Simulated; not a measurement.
# MgCl2 (model structure) sheet: optical absorption, part 2 of 2

A sheet has no bulk dielectric constant, so the results for MgCl2 (model structure) are given per area. The cell was made here by substitution or stacking, whether or not such a phase is known.

DFT, PBE, plane-wave PAW, default files, scalar-relativistic, independent-particle optical response without local fields.

So far. Step 3 (Ground state and bands): There is a gap, 5.98 eV on the path, so no carriers' term is needed.

## Step 4: Spectrum

With the density converged, the vertical transitions are summed over the zone.

This step: DFT, PBE, plane-wave PAW, default files, scalar-relativistic, independent-particle optical response without local fields.

File input.yaml:

```yaml
crystal:
  lattice:
    - [3.6720300711, 0.0867546817, 0.0]
    - [1.7583638463, 3.2248236853, 0.0]
    - [0.0, 0.0, 17.75]
  atoms:
    - { symbol: Cl, position: [0.0132225953, 0.0132225953, 0.577352183] }
    - { symbol: Cl, position: [0.3465267113, 0.3465267113, 0.422647817] }
    - { symbol: Mg, position: [0.6798746533, 0.6798746533, 0.5] }
kpoints:
  mp_grid: { grid: [8, 8, 1] }
scf:
  occupations: { method: fixed }
hamiltonian:
  xc: pbe
  pseudopotentials: { kind: paw }
output:
  optics:
    e_range: [0, 12]
    de: 0.05
    sigma: 0.15
    nscf_kmesh: { grid: [16, 16, 1] }
    bands: { spectra_wanted_up_to: 12 }
```

Command:

```console
$ dft run input.yaml --threads 4 --pin off --max-ram 8192MiB --backend cpu --events-out ev --progress --plain --runs-dir out
```

Numbers of over 12 decimals in the logs are rounded to 6 here.

Output:

```text
[...]
Crystal: 3 atoms, lattice volume = 207.482 Å³
Basis set: ecut = 420 eV, 4051 PW (Γ)
Bands: 16, of which v1, the nominal top of the filled ones, is band 12 counted from 1 (11 counted from 0)
Symmetry: 4 space group operations
[...]
k-points: 21 of 64
[...]
SCF iter   1: F=—  HF=-4088.406600 eV  |F-HF|=—  |Δ(HF+E_count)|=         —  Δρ=4.43e-4  dr2=1.07e-3  ethr=1.77e-3  ⟨swp⟩=5.9  Hψ=1853  notcnv=0  defer=39
[...]
SCF iter   8: F=-4088.406761 eV  HF=-4088.406761 eV  |F-HF|=1.86e-11  |Δ(HF+E_count)|=  2.14e-11  Δρ=3.58e-8  dr2=1.61e-12  ethr=1.00e-12  ⟨swp⟩=10.3  Hψ=1783  notcnv=0
SCF 1 converged in 8 iterations: F = -4088.406761 eV  dr2 = 1.61e-12
[...]
output.optics: what the bands over the 35 summed would add to eps1, eps2 and the energy-loss function is held between a lower and an upper bound (10 Lanczos steps). eps1, eps2 and their loss function (loss_summed_bands) are given on every row as the summed bands alone make them. Along an axis, on a row where the two bounds hold the loss function to about 1 % of the greater of itself and 0.5 % of |1/eps|, its cell (loss_completed) is given, with the completed eps1 and eps2 that it is formed of (a cell that is left empty reads nan in the table and null in the record). The two bounds hold it so along every axis on all 241 rows up to 12.000 eV. [rest of the remark cut]
SCF converged after 8 iterations
Free energy (F): -4088.406761 eV
[...]
Internal energy: -4088.406761 eV  (E = F + TS)
E sigma→0 (E₀):  -4088.406761 eV
Fermi energy:    -5.012835 eV
[...]
--- Band table (eV; the first three rows and the last of 21) ---
  k-point 0: bands = [... 8 lower, -5.3796, -5.2355, -5.0157, -5.0128, 0.9642, 2.1996, 3.0953, 3.0984]
  k-point 1: bands = [... 8 lower, -5.4959, -5.3787, -5.1123, -5.0537, 1.4646, 2.6609, 3.2789, 3.3207]
  k-point 2: bands = [... 8 lower, -5.9360, -5.7361, -5.1705, -5.1218, 2.2858, 2.9844, 3.6335, 4.0037]
  k-point 20: bands = [... 8 lower, -6.0284, -5.8746, -5.3734, -5.3525, 1.9072, 3.0710, 3.6782, 5.2019]
```

Wall time 8.2 s (4 threads of AMD EPYC 9R45, shared host); peak memory 1.2 GiB.

Numbers from this step:

* static polarisability along x: 1.049 Å
* onset (0.5 % absorbance, or the direct gap if higher): 5.977 eV
* strongest absorbance peak: 11.12 eV
* peak absorbance: 19.66 %
* least direct gap on the mesh: 5.977 eV
* bands summed: 35
* spectra valid up to: 16.18 eV
* program's estimate of the k-sum error in Im epsilon: 0.05 %
* electrons in the f-sum: 12.11

The absorbance of the free sheet, E ∥ x or y by photon energy; read off at these points:

```tsv
photon energy (eV)	absorbance of the free sheet, E ∥ x or y (%)
5.500	0
5.750	0.0377
6.000	1.39
6.250	2.27
6.500	2.21
6.750	2.22
7.000	2.28
7.250	2.59
7.500	3.99
7.750	5.26
8.000	12.2
8.250	17.6
8.400	18.1
8.500	17.1
8.750	13.2
9.000	11.0
9.250	11.3
9.500	12.2
9.750	14.7
9.900	15.5
10.000	15.1
10.250	12.7
10.500	13.8
10.750	13.7
11.000	18.4
11.100	19.6
11.250	19.1
11.500	15.2
11.750	10.1
12.000	8.00
```

The Im polarisability per area, E ∥ x or y has structure finer than the step of the table below, so its rows give means over 0.5 eV, whole bins alone (the curve runs from 0 to 12 eV). Peaks (eV: height): 8.35: 4.21, 9.85: 2.94, 11.10: 3.51.

The Im polarisability per area, E ∥ x or y by photon energy; means over each step:

```tsv
photon energy (eV)	Im polarisability per area, E ∥ x or y (Å)
5.0	0
5.5	8.8e-4
6.0	0.335
6.5	0.551
7.0	0.533
7.5	0.860
8.0	2.72
8.5	3.69
9.0	2.28
9.5	2.38
10.0	2.69
10.5	2.34
11.0	3.07
11.5	2.48
```

The Re polarisability per area, E ∥ x or y by photon energy:

```tsv
photon energy (eV)	Re polarisability per area, E ∥ x or y (Å)
0.0	1.05
0.5	1.05
1.0	1.06
1.5	1.08
2.0	1.10
2.5	1.13
3.0	1.17
3.5	1.22
4.0	1.29
4.5	1.38
5.0	1.51
5.5	1.72
6.0	2.21
6.5	1.94
7.0	2.18
7.5	2.85
8.0	4.00
8.5	0.603
9.0	0.496
9.5	0.792
10.0	-0.0114
10.5	0.114
11.0	0.189
11.5	-1.94
12.0	-1.43
```

## Step 5: Static response with local fields

A static field by perturbation theory: the induced potential is included, and the Born charges come with it.

This step: DFT, PBE, plane-wave PAW, default files, scalar-relativistic, static field response by perturbation theory with local fields.

input.yaml, the sections that differ from step 4:

```yaml
crystal:
  lattice:
    - [3.6720300711, 0.0867546817, 0.0]
    - [1.7583638463, 3.2248236853, 0.0]
    - [0.0, 0.0, 17.75]
  atoms:
    - { symbol: Cl, position: [0.0132225953, 0.0132225953, 0.577352183] }
    - { symbol: Cl, position: [0.3465267113, 0.3465267113, 0.422647817] }
    - { symbol: Mg, position: [0.6798746533, 0.6798746533, 0.5] }
  periodic: [true, true, false]
dielectric: {}
# kpoints, scf, hamiltonian: as in step 4
# output: removed
```

Output:

```text
[...]
Warning: crystal.symmetry: narrowed to the stabiliser of the run's FFT grids — unitary ops 4 → 2. A dielectric: run reduces its k-points by its symmetry operations and, unless it solves one direction alone, fills in the field directions that it does not solve by them, which is exact only for operations that map its FFT grids onto themselves: under any other, a row that it fills in would bear another direction's share of the grids' error, or an atom's Born charges a like atom's. Excluded: 2 operations. The run can therefore solve more perturbations, solve them on more k-points, or both, and cost more. [rest of the remark cut]
[...]
Crystal: 3 atoms, lattice volume = 342.397 Å³
Basis set: ecut = 420 eV, 6685 PW (Γ), exchange–correlation on 50×50×400 points (8 copies of the dense FFT grid, shifted against one another)
Bands: 16, of which v1, the nominal top of the filled ones, is band 12 counted from 1 (11 counted from 0)
Symmetry: 4 space group operations
k-points: 34 of 64 (irreducible under 1 space group operation, time reversal used)
[...]
SCF iter   1: F=—  HF=-4088.406092 eV  |F-HF|=—  |Δ(HF+E_count)|=         —  Δρ=3.38e-4  dr2=1.24e-3  ethr=1.77e-3  ⟨swp⟩=8.1  Hψ=3667  notcnv=0  defer=68
[...]
SCF iter   8: F=-4088.406743 eV  HF=-4088.406743 eV  |F-HF|=2.27e-12  |Δ(HF+E_count)|=  4.54e-10  Δρ=7.56e-8  dr2=1.22e-11  ethr=1.00e-12  ⟨swp⟩=16.7  Hψ=4131  notcnv=0
SCF 1 converged in 8 iterations: F = -4088.406743 eV  dr2 = 1.22e-11
[...]
DFPT response loops at Γ: preconditioner auto → none (the input reference at scf.mixing.eps_inf says where Resta's filter doesn't serve); β = 0.50; Broyden in place of MSR1
SCF converged after 8 iterations
Free energy (F): -4088.406743 eV
[...]
Internal energy: -4088.406743 eV  (E = F + TS)
E sigma→0 (E₀):  -4088.406743 eV
Fermi energy:    -8.291113 eV
[...]
--- Band table (eV; the first three rows and the last of 34) ---
  k-point 0: bands = [... 8 lower, -8.6579, -8.5138, -8.2940, -8.2911, -2.3141, -1.0803 (-1.0803°), -0.2532, -0.0922]
  k-point 1: bands = [... 8 lower, -8.7742, -8.6570, -8.3906, -8.3320, -1.8136, -0.6226 (-0.6227°), -0.0265, 0.0883]
  k-point 2: bands = [... 8 lower, -9.2143, -9.0144, -8.4488, -8.4001, -0.9924 (-0.9924°), -0.2946 (-0.2946°), 0.3432, 0.7617]
  k-point 33: bands = [... 8 lower, -9.3067, -9.1529, -8.6517, -8.6308, -1.3711, -0.2072, 0.3998, 1.9222]
  ° read free of the cell's end (the report's vacuum.weakly_bound_levels)
--- Dielectric response (ions clamped): 2 representative field directions + reference, on 34 of 64 k-points (Σ response iterations 16) ---
  ε∞ (high-frequency dielectric tensor):
        1.388383    -0.000025     0.000002
       -0.000025     1.388409     0.000001
        0.000002     0.000001     1.127396
  α∞ (the layer's polarisability for a field applied outside it; Å, Gaussian; ε∞ is over the cell's 29.292 Å):
        0.905315    -0.000059     0.000004
       -0.000059     0.905376     0.000002
        0.000004     0.000003     0.296958
  Born effective charges Z* (e; rows j = field, columns β = displacement):
    site 0:
        -1.14869    0.00025   -0.00011
         0.00025   -1.14894   -0.00007
        -0.00004   -0.00003   -0.28438
    site 1:
        -1.14869    0.00025   -0.00011
         0.00025   -1.14894   -0.00007
        -0.00004   -0.00003   -0.28438
    site 2:
         2.29737   -0.00049    0.00021
        -0.00049    2.29788    0.00013
         0.00009    0.00005    0.56876
  Z* charge neutrality: 2.027e-5 e pre-enforcement
  k-mesh period / interband length: 29.4 Å / 1.29 Å = 22.84 at k = (0.0000, 0.0000, 0.0000), direct gap 5.977 eV — 14 or more, which is no proof of convergence; an axis of the mesh has one division: compare the results on two meshes, or along an axis of vacuum in a longer cell
```

Run time: 6.4 s. Hardware: 4 threads; peak memory 1.2 GiB.

This step gave:

| Quantity | Value |
| --- | --- |
| static polarisability along x | 0.9053 Å |

Polarisability per area with local fields (Å):

```
 0.9053 -0.0001  0.0000
-0.0001  0.9054  0.0000
 0.0000  0.0000  0.2970
```

Diagonal elements. Born, by row:

```tsv
atom	Z*xx (e)	Z*yy (e)	Z*zz (e)
Cl1	-1.149	-1.149	-0.284
Cl2	-1.149	-1.149	-0.284
Mg3	2.297	2.298	0.569
```

The principal values of the polarisability per area with local fields are 0.2970, 0.9052 and 0.9055 Å.

## Step 6: What came out

- gap on the path: 5.98 eV
- least direct gap on the path: 5.98 eV
- static polarisability along x: 1.05 Å
- onset (0.5 % absorbance, or the direct gap if higher): 5.98 eV
- strongest absorbance peak: 11.1 eV
- peak absorbance: 19.7 %
- static polarisability along x (static response with local fields): 0.905 Å

At this level (PBE, independent particles) the MgCl2 sheet has a static in-plane polarisability of 1.05 Å (0.91 Å with local fields) and absorbs 0.0 % of green light at normal incidence. The gap on the path is direct, 5.98 eV. Lines 0.15 eV wide carry a tail of absorption under the direct gap, past the threshold already at 5.89 eV. In the base run the highest peak of the absorbance is 19.7 % of normally incident light, at 11.12 eV (E ∥ x, up to 12 eV). With local fields and the functional's kernel the static response is 0.905 against 1.05 for independent particles (-14 %). In the base spectrum excitons and phonon-assisted transitions are missing, and so are local fields; PBE gaps are as a rule too small, which pulls the onset down and the polarisability up. In the base run ε includes the program's bounded estimate of what the bands above those summed add. In the base run the cell is 17.8 Å high, and the in-plane polarisability is (ε − 1) times that height over 4π; a run in another cell uses its own height.

[Logs are printed without paths, hosts, clocks, repeated set-up lines and the standing remarks that a program may print on its own settings, such as how far it seeks lower states.]

[Hosts, paths, dates, database ids (printed as entryN), source tags and the programs' standing remarks are cut or masked in the printed files.]
